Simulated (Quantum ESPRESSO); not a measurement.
Computed results, one entry a study.

```cif
data_sras2o6
_symmetry_space_group_name_H-M 'P-31m'
_symmetry_Int_Tables_number 162
_cell_length_a 4.8785
_cell_length_b 4.8785
_cell_length_c 5.4511
_cell_angle_alpha 90.000
_cell_angle_beta 90.000
_cell_angle_gamma 120.000
_cell_volume 112.35
loop_
_atom_site_label
_atom_site_type_symbol
_atom_site_symmetry_multiplicity
_atom_site_Wyckoff_symbol
_atom_site_fract_x
_atom_site_fract_y
_atom_site_fract_z
_atom_site_occupancy
Sr1 Sr 1 a 0.00000 0.00000 0.00000 1
As1 As 2 d 0.66667 0.33333 0.50000 1
O1 O 6 k 0.61645 0.00000 0.69060 1
_calc_subject 'Near-edge structure at the O K edge of SrAs2O6 (P-31m)'
_calc_method 'X-ray absorption near-edge structure, plane-wave PAW LDA, one-electron final states by a Lanczos continued fraction (and 2 further levels or steps)'
_calc_program 'Quantum ESPRESSO 7.5'
_calc_settings_of_one_run 'absorber element O, edge K, core hole FCH, operator dipole, 5×5×4 k-mesh, broadening Lorentzian half width 0.4 eV, core width tabulated 0.1559 eV, cutoff 50 Ry, hole distance 4.879 Å'
_calc_notes 'The holes are only 4.9 Å apart, so the shape is probably not converged with cell size; no larger cell was run here. The structure is a computed Materials Project entry and may be a hypothetical form.'
_calc_absorber_and_edge 'O K, atom 4 of the ground-state input (counted from 1)'
_calc_surroundings '2 As at 1.84 Å (bent, 100°, site symmetry m)'
_calc_highest_intensity_below_16_ev '7.0 eV above the zero, height 2.37'
_calc_photon_energy_of_the_zero_with_the_added_terms '525.8 eV (raw 534.6 eV; LDA puts this hole about 4 eV below PBE, itself good to a few eV)'
```

Measured cost of this study's runs, whether or not they are used above (LDA, SrAs2O6, 9 atoms), on shared hosts:

| program | run | k-mesh | cutoff | core hole | hardware | runs | wall time |
| --- | --- | --- | --- | --- | --- | --- | --- |
| Quantum ESPRESSO's pw.x | SCF | 6×6×5 | 50 Ry | – | 4 MPI ranks of Intel Xeon Platinum 8559C (Emerald Rapids) | 1 | 45 s |
| Quantum ESPRESSO's xspectra.x | absorption spectrum | 5×5×4 | 50 Ry | – | 4 MPI ranks of Intel Xeon Platinum 8559C (Emerald Rapids) | 1 | 89 s |
| Quantum ESPRESSO's xspectra.x | a stored spectrum broadened anew | 5×5×4 | 50 Ry | – | 1 thread of Intel Xeon Platinum 8559C (Emerald Rapids) | 1 | 5 s |
| Quantum ESPRESSO's pw.x | SCF | 4×4×4 | 50 Ry | – | 4 MPI ranks of Intel Xeon Platinum 8559C (Emerald Rapids) | 1 | 16 s |
| Quantum ESPRESSO's ld1.x | pseudopotential | – | – | FCH | 1 thread of Intel Xeon Platinum 8559C (Emerald Rapids) | 1 | 0.71 s |
| Quantum ESPRESSO's pw.x | SCF | 4×4×4 | 50 Ry | FCH | 4 MPI ranks of Intel Xeon Platinum 8559C (Emerald Rapids) | 1 | 22 s |
| Quantum ESPRESSO's xspectra.x | absorption spectrum | 5×5×4 | 50 Ry | FCH | 4 MPI ranks of Intel Xeon Platinum 8559C (Emerald Rapids) | 1 | 83 s |
| Quantum ESPRESSO's xspectra.x | a stored spectrum broadened anew | 5×5×4 | 50 Ry | FCH | 1 thread of Intel Xeon Platinum 8559C (Emerald Rapids) | 2 | 4.9 s each |
| Quantum ESPRESSO's xspectra.x | absorption spectrum (altered settings) | 1×1×1 | 50 Ry | FCH | 4 MPI ranks of Intel Xeon Platinum 8559C (Emerald Rapids) | 1 | 6.3 s |
| Quantum ESPRESSO's xspectra.x | absorption spectrum (altered settings) | 5×5×4 | 50 Ry | FCH | 4 MPI ranks of Intel Xeon Platinum 8559C (Emerald Rapids) | 1 | 57 s |

Each time is that of one step. Some steps read the files of earlier runs, which need not all be listed here.

[Logs are printed without paths, hosts, clocks, repeated set-up lines and the standing remarks that a program may print on its own settings, such as how far it seeks lower states.]

[Hosts, paths, dates, database ids (printed as entryN), source tags and the programs' standing remarks are cut or masked in the printed files.]

[Lists of maxima count a maximum above −3 eV only where it reaches 4 % of the highest in the window and stands out from its surroundings by 2 % of it (1.5 % where it reaches 55 %); shoulders and weaker maxima are passed over, and of the rest the first, up to two pre-edge ones and the few strongest are named.]
